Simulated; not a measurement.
# Charge state 0 of Se_N in AlN (F-43m), part 2 of 2

One charge state (0) of a substitutional impurity in AlN (F-43m), run in a cell of 54 host atoms with 1 N taken out and 1 Se put in.

Plane-wave PAW DFT, r2SCAN; relaxation and single points of a defect supercell.

So far: Set-up; Geometry, r2SCAN.

**3. Single point on the relaxed structure**

Level of this step: plane-wave PAW DFT, r2SCAN; single point of a neutral defect supercell on the structure relaxed with r2SCAN; PAW set soft_1.

Defect states can disperse in a cell of this size, so the energy is taken again at a 2×2×2 shifted mesh, on the relaxed structure. This run also reports how far each state near the gap is spread, and the spin density at the nuclei.

The sampling is now a 2×2×2 shifted mesh.

File q0_M1.point/input.yaml:

```yaml
crystal:
  checkpoint: "../q0_M1.relax.run"
  host: checkpoint
basis:
  ecutwfc: 500
  xc_grid: 2
hamiltonian:
  xc: r2scan
  pseudopotentials: { kind: paw, paw: { folder: soft_1 } }
kpoints:
  mp_grid: { grid: [2, 2, 2], shift: [0.5, 0.5, 0.5] }
magnetization:
  spin_polarized: true
  initial_magnetization: 1
  spin_locking: { lock_magnetization: hard }
scf:
  occupations: { method: fermi_dirac, width: 0.01 }
  max_iter: 60
output:
  forces: true
  eigenvalues: true
  charged_corrections:
    epsilon: 4.64
    static_epsilon: 8.51
    defect_position: [0.416667, 0.416667, 0.416667]
  eigenstates: { localisation: true }
  populations: true
  efg: {}
checkpoint:
  read: "../q0_M1.relax.run"
  write: "../q0_M1.point.run"
  compress: false
  write_wavefunctions: false
  write_every: 100000
```

The run is started by

```bash
$ dft run input.yaml --threads 4 --pin off --max-ram 7536MiB --backend cpu --events-out ev --progress --plain --runs-dir out
```

Numbers of over 12 decimals in the logs are rounded to 6 here.

The log of the run:

```text
[...]
crystal.checkpoint: the structure is that of <dir>, a `relax` run, at its step 9: its result, under r2scan at a charge of 0 e; 54 atoms read, 0 with a starting moment; crystal.structure_sha256 for this input is
[...]
Crystal: 54 atoms, lattice volume = 563.102 Å³
Basis set: ecut = 500 eV, 14331 PW (Γ), exchange–correlation on 144×144×144 points (8 copies of the dense FFT grid, shifted against one another)
Bands: 168, of which v1, the nominal top of the filled ones, is band 114 counted from 1 (113 counted from 0)
Symmetry: 1 space group operations
[...]
k-points: 4 of 8 (time reversal used)
[...]
Stability of the state it starts from, as read at its close in the collinear treatment: not read, because the mixer in use, unlike msr1, does not test its closes by its own steps (another_mixer); its run was given moments
Starting moments: Σ|m| = 1 μB on 54 of 54 sites; this step starts from the density that it was given
[...]
SCF iter  11: F=-30155.242207 eV  HF=-30155.242207 eV  |F-HF|=1.54e-9  |Δ(HF+E_count)|=   5.88e-9  Δρ=6.88e-7 (↑6.88e-7 ↓6.86e-7)  dr2=7.17e-9  dr2_τ=8.05e-11  dr2_m=1.57e-10  M=1.000 μB ∫|m|=1.078 μB  ethr=1.31e-11  ⟨swp⟩=2.5  Hψ=2288  notcnv=0
SCF 1 converged in 11 iterations: F = -30155.242207 eV  dr2 = 7.17e-9
[...]
this state was not tested for a lower state beside it, because the mixer in use, unlike msr1, does not test its closes by its own steps (another_mixer; see scf.mixing.algorithm and scf.lower_state_search)
SCF converged after 11 iterations
Magnetization: 1.0000 μB (114.0000 up, 113.0000 down)
Absolute magnetization: 1.0815 μB (∫|ρ↑−ρ↓|, with the PAW one-centre terms)
[...]
Per-site moments (μB) at R_I (Å): [(0.00134604, 0.773891), (0.026052, 0.766982), (0.00177616, 0.762654), [... 51 left out ...]
Free energy (F): -30155.242207 eV
[...]
Internal energy: -30155.242207 eV  (E = F + TS)
E sigma→0 (E₀):  -30155.242207 eV
Fermi energy:    10.820361 (↑ 10.972641, ↓ 9.296016) eV
[...]
--- Forces (eV/Å), atoms counted from 1 ---
  atom   1  Al     0.01052388     0.00958483     0.02341227
  atom   2  N     -0.07426302    -0.07492205     0.08080907
  [... 7 atoms left out ...]
  atom  10  N      0.00694126    -0.04103363    -0.04755169
  [... 11 atoms left out ...]
  atom  22  N     -0.04120389     0.00647556    -0.04796696
  [... 1 atom left out ...]
  atom  24  N      0.08311671    -0.07566166    -0.05187810
  [... 2 atoms left out ...]
  atom  27  Al     0.01832513     0.01882293     0.03102779
  atom  28  Se    -0.00922726    -0.00987439    -0.04140064
  atom  29  Al    -0.13853982    -0.14187577     0.18477804
  [... 3 atoms left out ...]
  atom  33  Al     0.08342695     0.01421164     0.07666679
  [... 6 atoms left out ...]
  atom  40  N      0.00273944    -0.01545568    -0.09157709
  [... 4 atoms left out ...]
  atom  45  Al     0.01241464     0.08166932     0.07663737
  atom  46  N     -0.02973544    -0.04477078    -0.07423701
  [... 8 atoms left out ...]
  max |Σ_I F_I| component: 1.53e-2 eV/Å
--- PAW observables at the nuclei: V_zz in 10²¹ V/m², potentials from the cell's mean, atoms counted from 1 ---
  [... 18 lines on atoms farther from the defect left out ...]
  atom  10  N  V_zz =    -1.310700   η = 0.7316   by run symmetry: allowed
            electrostatic potential = -516.960430 V   contact ρ = 1410.993998 e/Å³   contact ρ_s (e/Å³): all electrons +0.043930, valence +0.043047
  [... 22 lines on atoms farther from the defect left out ...]
  atom  22  N  V_zz =    -1.310807   η = 0.7317   by run symmetry: allowed
[...]
atom  24  N  V_zz =    -1.470890   η = 0.4541   by run symmetry: allowed
[...]
atom  27  Al V_zz =    +3.834084   η = 0.1409   by run symmetry: allowed
[...]
atom  28  Se V_zz =    -0.425731   η = 0.4300   by run symmetry: allowed
[...]
atom  29  Al V_zz =    +2.004824   η = 0.0586   by run symmetry: allowed
[...]
atom  33  Al V_zz =    +3.679995   η = 0.1793   by run symmetry: allowed
[...]
atom  40  N  V_zz =    -1.332139   η = 0.6923   by run symmetry: allowed
[...]
atom  45  Al V_zz =    +3.679425   η = 0.1780   by run symmetry: allowed
[...]
atom  46  N  V_zz =    -1.289922   η = 0.7329   by run symmetry: allowed
[...]
--- Band table (eV; the first three rows and the last of 8) ---
[...]
[... further k-points left out ...]
--- Löwdin populations: 54 sites ---
  site symbol       q [e]    m [muB]
     0     Al      1.8883     0.0101
     1      N      6.0436     0.0343
  [... 7 atoms left out ...]
     9      N      6.0594     0.0020
  [... 11 atoms left out ...]
    21      N      6.0594     0.0020
  [... 1 atom left out ...]
    23      N      6.0657     0.0384
  [... 2 atoms left out ...]
    26     Al      1.9866     0.0061
    27     Se     16.1536     0.0055
    28     Al      2.0996     0.1986
  [... 3 atoms left out ...]
    32     Al      1.9875     0.0065
  [... 6 atoms left out ...]
    39      N      6.0597     0.0016
  [... 4 atoms left out ...]
    44     Al      1.9875     0.0065
    45      N      6.0590     0.0016
  [... 8 atoms left out ...]
  spilling = 0.008139 (of n_electrons = 227.000000)
```

The job ended after 1.9 min (4 threads of Arm Neoverse V1, shared host; peak memory 3.1 GiB).

Under r2SCAN at a 2×2×2 shifted mesh the largest force component on this structure is 0.21 eV/Å, so it isn't at rest in these settings.

States next to the filling edge at the first k-point, on the run's own zero (eigenstates.tsv). The participation number counts the atoms that a state is spread over, of 54; bands count from 0.

```csv
spin,band,energy (eV),occupation,participation,largest share on,share
down,107,6.671,1.00,28.4,N32,0.06
down,108,6.842,1.00,24.2,N52,0.07
down,109,6.849,1.00,23.1,N38,0.07
down,110,6.881,1.00,11.8,Se28,0.20
down,111,7.226,1.00,12.2,Se28,0.19
down,112,7.363,1.00,8.9,Se28,0.23
down,113,11.778,0.00,37.8,Al29,0.07
down,114,11.950,0.00,43.9,Al29,0.04
down,115,12.032,0.00,44.2,Al33,0.05
down,116,12.371,0.00,47.1,Al27,0.05
down,117,12.712,0.00,45.3,Al29,0.05
up,108,6.834,1.00,24.1,N52,0.08
up,109,6.839,1.00,22.7,N6,0.07
up,110,6.867,1.00,12.0,Se28,0.20
up,111,7.213,1.00,12.0,Se28,0.20
up,112,7.344,1.00,8.9,Se28,0.23
up,113,10.374,1.00,12.5,Al29,0.20
up,114,11.824,0.00,39.3,Al27,0.05
up,115,11.985,0.00,43.8,Al3,0.05
up,116,12.254,0.00,42.4,Al27,0.06
up,117,12.560,0.00,48.4,Al51,0.04
up,118,12.775,0.00,44.5,Al5,0.04
```

Under r2SCAN at the first k-point of a 2×2×2 shifted mesh, the highest filled state is spin up, spread over 12 of 54 atoms, and the lowest empty one, 1.40 eV above it, is spin down, spread over 38 of 54 atoms.

Valence electrons by atom (Löwdin), nearest atoms first, with the excess over far atoms of the same element, which can also hold differences between inequivalent host sites (the log counts sites from 0):

```
atom  distance from the centre (Å)  electrons  excess
Se28                          0.07     16.154       -
Al45                          2.22      1.987   0.081
Al33                          2.23      1.987   0.081
Al27                          2.23      1.987   0.080
Al29                          2.37      2.100   0.193
 N40                          3.13      6.060   0.012
 N22                          3.13      6.059   0.012
 N24                          3.13      6.066   0.018
```

The atoms' spheres hold 0.26 of the 1 μB, none over 0.03 μB.

Isotropic hyperfine couplings from the contact spin densities (Fermi contact term with core polarisation, no dipolar part), the largest:

```
atom  isotope  distance from the centre (Å)  contact spin density (e/Å³)  A (MHz)
Al29     27Al                          2.37                        0.850    146.7
 N30      14N                          3.13                        0.447     21.4
 N12      14N                          3.13                        0.444     21.3
 N24      14N                          3.13                        0.444     21.3
Se28     77Se                          0.07                        0.162     20.6
  N2      14N                          5.32                        0.352     16.9
 N20      14N                          5.33                        0.350     16.7
  N8      14N                          5.32                        0.350     16.7
Al41     27Al                          3.62                       0.0432      7.5
Al17     27Al                          3.63                       0.0432      7.5
```

From the caveats of place-levels on the r2SCAN run of this state at a 2×2×2 shifted mesh, each cut to its opening words:

- charge 0 (1 μB): its alignment with the host at atomic sites is doubtful: the mean over the far sites moves by +0.0788 eV from their farther parts to their nearer, more than [...]
- charge 0 (1 μB): flagged: stability check not made

**4. Outcome**

| Item | Value |
| --- | --- |
| charge | 0 |
| total moment | 1.00 μB, locked in the input |
| energy gained in the first finished relaxation of this state as set up | 9.50 eV, from the randomly displaced start |
| largest displacement from the ideal sites | 0.48 Å |
| neighbours of Se28 | Al 2.24, Al 2.25, Al 2.25, Al 2.30, N 3.08, N 3.08, N 3.08, N 3.13, N 3.13, N 3.13, N 3.13, N 3.14, N 3.14 Å |
| move of Se28 off its site | 0.07 Å |
| highest filled state at the first k-point | spin up, spread over 12 of 54 atoms |
| lowest empty state at the first k-point | 1.40 eV above it, spin down, spread over 38 of 54 atoms |

What this shows: At charge 0 the cell relaxes by 9.50 eV from its start (a figure that depends in part on that start) in its first finished relaxation; after the last one (r2SCAN) atoms stand up to 0.48 Å from the ideal sites; at the first k-point the highest filled state is spread over 12 of 54 atoms and the lowest empty one lies 1.40 eV above it. place-levels (r2SCAN) holds charge 0 at 1 μB, and puts (+1/0) at 3.76 eV and (0/−1) at 4.33 eV above the valence top, with a gap of 3.92 eV. The energy fell by 9.501 eV from the randomly displaced start; against the sites as typed, Al29 ends farthest off, by 0.48 Å, once the mean shift is taken out. Under r2SCAN the spin or a carrier reads as spread out; as far as it is, those hyperfine couplings shrink as the cell grows and aren't those of a centre alone. What this leaves open: r2SCAN makes the gap too small and tends to spread out bound carriers; force components of up to 0.21 eV/Å remain in a run at the final settings.

[Logs are printed without paths, hosts, clocks, repeated set-up lines and the standing remarks that a program may print on its own settings, such as how far it seeks lower states.]

[Hosts, paths, dates, database ids (printed as entryN), source tags and the programs' standing remarks are cut or masked in the printed files.]

[A defect's name tells the site on which it was built; relaxed atoms can leave that site.]

[For some hosts the program warned that the k-mesh of the response run may be too coarse for force constants and the static dielectric constant; such warnings are not shown here.]
